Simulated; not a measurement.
# From PBEsol to G0W0: Lu2CCl2 (layers cut from the bulk crystal)

Aim: the quasiparticle gap of Lu2CCl2 (layers cut from the bulk crystal), starting from PBEsol.

Main program and level: unnamed code; PBEsol, then G0W0 on it, plane waves, PAW.

Most raw output is cut from this account.

In doubt: one-shot GW on d or f shells is unsure (step 4), so the values of those runs are not to be relied on; masses and optical values from hybrid runs of this build are listed as unsure (in some of the runs), which bears on the screening that GW takes from such a start.

### 1. Set-up

The cell holds 5 atoms: 2 Cl, 2 Lu and 1 C. Cell: a = 3.587 Å, b = 3.587 Å, c = 39.200 Å, α = 90.0°, β = 90.0°, γ = 120.0°. It derives from Lu2CCl2. Vacuum lies along c.

The start is a generated structure, not a measured one. At the settings of the band run the largest force is still 0.06 eV/Å. Spin-orbit coupling is left out unless a step names it. The default PAW set here is soft_2. Its files were made with PBE. The Coulomb interaction is cut off across the vacuum.

### 2. Relaxation

The structure is relaxed first.

This step: DFT, PBEsol-D3(BJ), plane waves, PAW.

input.yaml reads:

```yaml
crystal:
  lattice:
    - [3.5868221289, 0.0, 0.0]
    - [-1.7934110645, 3.1062790826, 0.0]
    - [0.0, 0.0, 39.2]
  atoms:
    - { symbol: Cl, position: [0.27620677, 0.72379323, 0.4232724272] }
    - { symbol: Lu, position: [0.94287344, 0.05712656, 0.4671341546] }
    - { symbol: C, position: [0.60954011, 0.39045989, 0.5] }
    - { symbol: Lu, position: [0.27620677, 0.72379323, 0.5328658454] }
    - { symbol: Cl, position: [0.94287344, 0.05712656, 0.5767275728] }
  periodic: [true, true, false]
kpoints:
  mp_grid: { grid: [6, 6, 1] }
hamiltonian:
  xc: pbesol
  dispersion: d3bj
scf:
  occupations: { method: fermi_dirac, width: 0.02 }
relax:
  f_tol: 0.01
  max_steps: 100
  cell: {}
```

Started as:

```
dft run input.yaml --threads 4 --pin off --max-ram 17510MiB --backend cpu --events-out ev --progress --plain --runs-dir out
```

Run time: 15 s. Hardware: 4 threads of Arm Neoverse V2, shared host; peak memory 0.82 GiB.

Step by step:

| step | energy less that of the first step (eV) | largest force component (eV/Å) | volume (Å³) |
| --- | --- | --- | --- |
| 1 | 0.0000 | 0.1727 | 436.75 |
| 2 | -0.0107 | 0.5938 | 421.90 |
| 3 | -0.0233 | 0.3696 | 416.01 |
| 4 | -0.0387 | 0.0164 | 422.91 |
| 5 | -0.0388 | 0.0019 | 423.22 |
| 6* | -0.0375 | 0.0018 | 423.22 |

Relaxation steps marked * repeat the geometry before them on a plane-wave basis chosen anew for their cell, so energy and pressure can jump there.

The run keeps the 12 symmetry operations that it works with, so distortions that break them were not tested.

| cell as run | before | after | change |
| --- | --- | --- | --- |
| a (Å) | 3.587 | 3.531 | -1.6 % |
| b (Å) | 3.587 | 3.531 | -1.6 % |

Final coordinates:

```xyz
5
Lattice="3.5308 0.0000 0.0000 -1.7654 3.0578 0.0000 0.0000 0.0000 39.2000" Properties=species:S:1:pos:R:3
Cl   -0.3026    2.2132   16.6006
Lu    3.2283    0.1747   18.3172
C     1.4629    1.1939   19.6000
Lu   -0.3026    2.2132   20.8828
Cl    3.2283    0.1747   22.5994
```

### 3. Bands along the symmetry lines

Levels along a band path and on the mesh show where this functional puts the band edges.

This step: DFT, PBEsol, plane waves, PAW.

The cell differs from the one that the last finished run ended in (c 39.200 → 35.200 Å).

input.yaml reads:

```yaml
crystal:
  lattice:
    - [3.5308224587, 0.0, 0.0]
    - [-1.7654112294, 3.0577819455, 0.0]
    - [0.0, 0.0, 35.2]
  atoms:
    - { symbol: Cl, position: [0.2762067727, 0.7237932273, 0.4147911811] }
    - { symbol: Lu, position: [0.9428734393, 0.0571265607, 0.4635571155] }
    - { symbol: C, position: [0.609540106, 0.390459894, 0.5] }
    - { symbol: Lu, position: [0.2762067727, 0.7237932273, 0.5364428845] }
    - { symbol: Cl, position: [0.9428734393, 0.0571265607, 0.5852088189] }
  periodic: [true, true, false]
kpoints:
  mp_grid: { grid: [6, 6, 1] }
  band_path:
    path:
      - [0, 0, 0]
      - [0.5, 0, 0]
      - [0.3333333333333, 0.3333333333333, 0]
      - [0, 0, 0]
    npoints: 10
hamiltonian:
  xc: pbesol
scf:
  occupations: { method: fermi_dirac, width: 0.02 }
  n_extra_bands: 5
output:
  eigenvalues: true
  forces: true
  stress: true
  write_density: true
  write_potential: true
  elf: true
  volumetric_format: npy
```

The job ended after 5.6 s (4 threads; peak memory 0.77 GiB; 21 s of CPU time).

Numbers from this step:

| Item | Value |
| --- | --- |
| filled bands | 34 |
| gap | 0.7531 eV |
| valence top at | Γ |
| conduction bottom at | M |
| least direct gap | 0.8826 eV |
| cell height | 35.2 Å |
| thickness between outer atoms | 5.999 Å |
| ionisation potential (top face) | 5.629 eV |
| electron affinity (top face) | 4.876 eV |

Over mesh and path the gap is 0.753 eV, from k = Γ to k = (0.500, 0.000, 0.000). The least direct gap found is 0.883 eV, at k = (0.500, 0.000, 0.000).

Electronic bands along the path, in eV, zero at the top of the highest nominally filled band:

| point | band 31 | band 32 | band 33 | band 34 | band 35 | band 36 | band 37 | band 38 |
| --- | --- | --- | --- | --- | --- | --- | --- | --- |
| Γ | -2.58 | -1.17 | 0.00 | 0.00 | 3.24 | 3.24 | 3.42 | 4.17 |
| halfway | -2.80 | -1.10 | -0.97 | -0.16 | 1.70 | 3.95 | 4.50 | 4.79 |
| M | -2.95 | -1.86 | -0.61 | -0.13 | 0.75 | 4.39 | 5.65 | 6.40 |
| halfway | -3.18 | -1.78 | -0.88 | -0.56 | 1.90 | 4.79 | 4.98 | 5.45 |
| K | -3.24 | -1.50 | -1.50 | -0.50 | 3.59 | 4.02 | 4.02 | 5.51 |
| halfway | -2.91 | -1.22 | -0.92 | -0.49 | 2.35 | 2.98 | 4.93 | 5.42 |
| Γ | -2.58 | -1.17 | 0.00 | 0.00 | 3.24 | 3.24 | 3.42 | 4.17 |

Electrostatic potential energy in the ca plane at fractional y = 0.057, with atoms of Lu and Cl within 0.2 Å of it. With pseudopotentials it is smooth inside the atoms' cores, unlike the true potential.

Ten even steps from '0' (-57 eV) to '9' (0 eV), each cell a mean:
```
99999999999999999999983000068999985000489999
99999999999999999999985100278999987312699999
99999999999999999999988645789998888777999999
99999999999999999999998888999987788999999999
99999999999999999998899999999877788999999999
99999999999999999999899989999887788999999999
99999999999999999999998777899988888889999999
99999999999999999999987312589999888545899999
99999999999999999999984000168999985100599999
```
Columns run along c (16.0 Å, from fractional 0.21 to 0.67 of the cell; values clipped at the 3rd and 97th percentile), rows up along a (3.5 Å). Atoms in or near the plane, at fractional coordinates: Lu at (0.46, 0.94), Cl at (0.59, 0.94).

Valence density in the ca plane at fractional y = 0.057, with atoms of Lu and Cl within 0.2 Å of it. It is the smooth field of the valence electrons, not physical close to the nuclei.

Ten steps, logarithmic in the rise over the least value, from '0' (0 e/Å³) to '9' (36 e/Å³), each cell a mean:
```
00000000000000000000003799620000013313310000
00000000000000000000002577410000012333210000
00000000000000000000001233110000001222100000
00000000000000000001110001111111100010000000
00000000000000000011110000111111100000000000
00000000000000000011110000111111100000000000
00000000000000000000110111111111001111000000
00000000000000000000001354210000012333200000
00000000000000000000003798520000013333310000
```
Columns run along c (16.0 Å, from fractional 0.21 to 0.67 of the cell), rows up along a (3.5 Å). Atoms in or near the plane, at fractional coordinates: Lu at (0.46, 0.94), Cl at (0.59, 0.94).

### 4. One-shot GW

G0W0 replaces the xc potential by a self-energy built once from the orbitals of the start. Levels are corrected in the window of bands that the input names, at points of the mesh.

This step: G0W0 on PBEsol, plane waves, PAW.

input.yaml, the sections that differ from step 3:

```yaml
kpoints:
  mp_grid: { grid: [6, 6, 1] }
scf:
  occupations: { method: fixed }
  convergence: { dr2_threshold: 1.0e-10 }
gw:
  n_empty_bands: 452
  ecut_chi: 65.0
  qp_bands: [v2, c2]
  qp_kpoints: band_edges
  screening: { model: contour_deformation }
# crystal, hamiltonian: as in step 3
# output: removed
```

It took 4 min on 4 threads; peak memory 3.2 GiB; 16 min of CPU time.

This step gave:

```
bands summed                                    : 486
plane waves in the screening matrix             : 461
q-points in the mesh                            : 36
G0W0 gap over the corrected points              : 1.541 eV
k of the valence top                            : 0, 0, 0
k of the conduction bottom                      : 0, -0.5, 0
starting gap on the mesh                        : 0.7531 eV
Z at the valence top                            : 0.6669
Z at the conduction bottom                      : 0.6949
least direct G0W0 gap over the corrected points : 1.617 eV
```

Over all 7 irreducible mesh points the G0W0 gap is 1.541 eV, from k = Γ to k = (0.000, -0.500, 0.000). The PBEsol gap of this run on the mesh is 0.753 eV. The two states that bound the G0W0 gap lie that far apart at the start, so the correction of the gap is 1.541 − 0.753 = +0.788 eV.

Labels follow the order of the start: v1 is the top filled band, c1 the lowest empty one; levels that stay degenerate share a row, the window can cut a multiplet, doubted levels are not marked in this list, bands outside the window were not corrected, and the list may be a part of the corrected levels. Levels before and after the correction, in eV, zero at the valence-band top of each column:

|  | conduction bottom | valence top |
| --- | --- | --- |
| Kohn-Sham | 0.75 | 0.00 |
| G0W0 | 1.54 | 0.00 |

|  | level | occupation | energy (eV) |
| --- | --- | --- | --- |
| Kohn-Sham | Γ v2-v1 | 2 | 0.000 |
| Kohn-Sham | Γ c1-c2 | 0 | 3.237 |
| Kohn-Sham | (0 -0.5 0) v2 | 2 | -0.606 |
| Kohn-Sham | (0 -0.5 0) v1 | 2 | -0.130 |
| Kohn-Sham | (0 -0.5 0) c1 | 0 | 0.753 |
| Kohn-Sham | (0 -0.5 0) c2 | 0 | 4.394 |
| G0W0 | Γ v2-v1 | 2 | 0.000 |
| G0W0 | Γ c1-c2 | 0 | 4.159 |
| G0W0 | (0 -0.5 0) v2 | 2 | -0.563 |
| G0W0 | (0 -0.5 0) v1 | 2 | -0.076 |
| G0W0 | (0 -0.5 0) c1 | 0 | 1.541 |
| G0W0 | (0 -0.5 0) c2 | 0 | 5.337 |

The parts of the quasiparticle energy for the two states that bound the G0W0 gap, in eV on the run's own scale (QP = start + Σx + Σc − Vxc, with Σc at the quasiparticle energy):

| edge | k | band | start | Σx | Σc | Vxc | Z | QP |
| --- | --- | --- | --- | --- | --- | --- | --- | --- |
| valence top | Γ | 33 | −5.629 | −20.744 | 2.297 | −18.147 | 0.667 | −5.929 |
| conduction bottom | (0.000, -0.500, 0.000) | 35 | −4.876 | −8.944 | −3.606 | −13.037 | 0.695 | −4.389 |

### 5. Spin-orbit coupling in PBEsol

This run has two-component orbitals with spin-orbit coupling.

This step: DFT, PBEsol with spin-orbit coupling, plane waves, PAW.

input.yaml, the sections that differ from step 4:

```yaml
kpoints:
  mp_grid: { grid: [9, 9, 1] }
  band_path:
    path:
      - [0, 0, 0]
      - [0.5, 0, 0]
      - [0.3333333333333, 0.3333333333333, 0]
      - [0, 0, 0]
    npoints: 10
scf:
  occupations: { method: fermi_dirac, width: 0.02 }
  n_extra_bands: 10
magnetization:
  noncollinear: true
  spin_orbit: true
output:
  eigenvalues: true
  forces: true
  stress: true
# crystal, hamiltonian: as in step 4
# gw: removed
```

Run time: 93 s. Hardware: 4 threads; peak memory 2.1 GiB; 6 min of CPU time.

This step gave:

```yaml
filled_bands: 68
gap: 0.7380 eV
valence_top_at: Γ
conduction_bottom_at: M
least_direct_gap: 0.8552 eV
cell_height: 35.2 Å
thickness_between_outer_atoms: 5.999 Å
ionisation_potential_top_face: 5.610 eV
electron_affinity_top_face: 4.872 eV
```

Over mesh and path the gap is 0.738 eV, from k = Γ to k = (0.500, 0.000, 0.000). The least direct gap found is 0.855 eV, at k = (0.500, 0.000, 0.000). On the 9×9×1 mesh alone the same run gives 0.789 eV, so that mesh misses an edge of PBEsol+SOC: 0.789 − 0.738 = +0.051 eV. PBEsol+SOC against PBEsol: 0.738 − 0.753 = −0.015 eV. The runs also differ in mesh (6×6×1 and 9×9×1), so how much of this comes from spin-orbit coupling alone is not known.

### 6. The runs together

Each gap is the least one over the points named; times are wall times on shared hosts, not benchmarks. A G0W0 time includes the run's own self-consistent start. Rows marked * are further runs, not shown as steps, whose inputs differ from the G0W0 step on the same start in the columns given; solver thresholds can differ too. Rows marked ? have an edge level that the program doubts. Symmetry makes (0.500, 0.000, 0.000) and (0.000, -0.500, 0.000) one point.

| level | mesh | files, cutoff | bands summed, screening | points | gap (eV) | valence top | conduction bottom | least direct gap (eV) | time |
| --- | --- | --- | --- | --- | --- | --- | --- | --- | --- |
| PBEsol | 6×6×1 | soft_2 PAW, 420 eV | - | mesh and path | 0.753 | Γ | (0.500, 0.000, 0.000) | 0.883 | 5.6 s |
| PBEsol+SOC | 9×9×1 | soft_2 PAW, 420 eV | - | mesh and path | 0.738 | Γ | (0.500, 0.000, 0.000) | 0.855 | 93 s |
| G0W0@PBEsol*? | 6×6×1 | soft_2 PAW, 420 eV | 108, 19.5 eV | all 7 irreducible mesh points | 1.532 | Γ | (0.000, -0.500, 0.000) | 1.540 | 33 s |
| G0W0@PBEsol* | 6×6×1 | soft_2 PAW, 420 eV | 244, 39 eV | all 7 irreducible mesh points | 1.481 | Γ | (0.000, -0.500, 0.000) | 1.538 | 76 s |
| G0W0@PBEsol | 6×6×1 | soft_2 PAW, 420 eV | 486, 65 eV | all 7 irreducible mesh points | 1.541 | Γ | (0.000, -0.500, 0.000) | 1.617 | 4 min |
| G0W0@PBEsol* | 6×6×1 | soft_2 PAW, 420 eV | 864, 97.5 eV | all 7 irreducible mesh points | 1.583 | Γ | (0.000, -0.500, 0.000) | 1.673 | 13 min |
| G0W0@PBEsol* | 9×9×1 | soft_2 PAW, 420 eV | 244, 39 eV | 11 of 12 irreducible mesh points | 1.649 | Γ | (0.000, 0.444, 0.000) | 1.699 | 3.6 min |
| G0W0@PBEsol* | 3×3×1 | soft_2 PAW, 420 eV | 244, 39 eV | all 3 irreducible mesh points | 1.643 | Γ | (0.000, 0.333, 0.000) | 1.768 | 16 s |

### 7. Results

| Quantity | Value |
| --- | --- |
| PBEsol gap over mesh and path | 0.753 eV, from k = Γ to k = (0.500, 0.000, 0.000) |
| G0W0@PBEsol gap over all 7 irreducible mesh points | 1.541 eV, from k = Γ to k = (0.000, -0.500, 0.000) |
| PBEsol+SOC gap over mesh and path | 0.738 eV |
| GW settings | 6×6×1 mesh, 452 empty bands, screening to 65 eV |
| known limits | finite bands, screening cutoff and k mesh; no spin-orbit coupling in G0W0; screening cutoff under 40 eV in some runs; crude mesh |

What this shows: Over all 7 irreducible mesh points the G0W0 gap is 1.541 eV, from k = Γ to k = (0.000, -0.500, 0.000). The PBEsol gap of this run on the mesh is 0.753 eV. The two states that bound the G0W0 gap lie that far apart at the start, so the correction of the gap is 1.541 − 0.753 = +0.788 eV. The valence state moves by −5.929 − (−5.629) = −0.300 eV and the conduction state by −4.389 − (−4.876) = +0.487 eV, on the run's own scale; how far single levels stand from their limit in bands is not shown. Both edges that PBEsol shows over mesh and path lie at k points where levels were corrected. Levels at other points were not corrected, so a lower G0W0 gap elsewhere in the zone is not ruled out. From 108 bands and 19.5 eV to 864 bands and 97.5 eV the gap moves by 1.583 − 1.532 = +0.051 eV (rung by rung 1.532, 1.481, 1.541, 1.583 eV); bands and screening cutoff rise together, so their parts are not told apart. A line in one over the bands through the two highest rungs gives 1.583 + (1.583 − 1.541) × 486 / (864 − 486) = 1.637 eV, and through the pair below 1.541 + (1.541 − 1.481) × 244 / (486 − 244) = 1.601 eV. The two differ by 0.036 eV, not under the 0.030 eV asked, so the law does not hold well over these rungs and the limit is not known. With the 9×9×1 mesh in place of the 6×6×1 mesh and all else as in the G0W0@PBEsol row with 244 bands, the gap differs by 1.649 − 1.481 = +0.168 eV, and that of the start by 0.813 − 0.753 = +0.060 eV; an edge lies at another k point, so this need not be the shift of one pair of states. With the 3×3×1 mesh in place of the 6×6×1 mesh and all else as in the G0W0@PBEsol row with 244 bands, the gap differs by 1.643 − 1.481 = +0.162 eV, and that of the start by 1.136 − 0.753 = +0.383 eV; an edge lies at another k point, so this need not be the shift of one pair of states. G0W0 on other starts in this series, not shown as steps and not all at these settings: 2.088 eV on HSE06 (6×6×1, soft_2 PAW, 244 bands, 39 eV). PBEsol+SOC against PBEsol: 0.738 − 0.753 = −0.015 eV. The runs also differ in mesh (6×6×1 and 9×9×1), so how much of this comes from spin-orbit coupling alone is not known. What spin-orbit coupling does to the G0W0 levels was not computed, so no sum with the G0W0 gap is formed. The G0W0 runs are scalar-relativistic. The cell holds Lu; where the f levels lie against the gap was not analysed here. G0W0 is shown with one set of atomic data (soft_2 PAW), so the error from the files is not known here. A screening cutoff under 40 eV is crude: G0W0@PBEsol with 108 bands at 19.5 eV and G0W0@PBEsol with 244 bands at 39 eV. The 3×3×1 mesh is crude for this cell: the images of its supercell lie only 11 Å apart.

[Paths, hosts, dates, memory and timing lines, banners, echoed tables and standing remarks are left out of the program output.]

[Logs are printed without paths, hosts, clocks, repeated set-up lines and the standing remarks that a program may print on its own settings, such as how far it seeks lower states.]

[Runs of the session that timed out or met a known fault of the program may be left out.]

[Cells called generated may have been cut or substituted from an entry of the Crystallography Open Database or the Materials Project.]

[Hosts, paths, dates, database ids (printed as entryN), source tags and the programs' standing remarks are cut or masked in the printed files.]
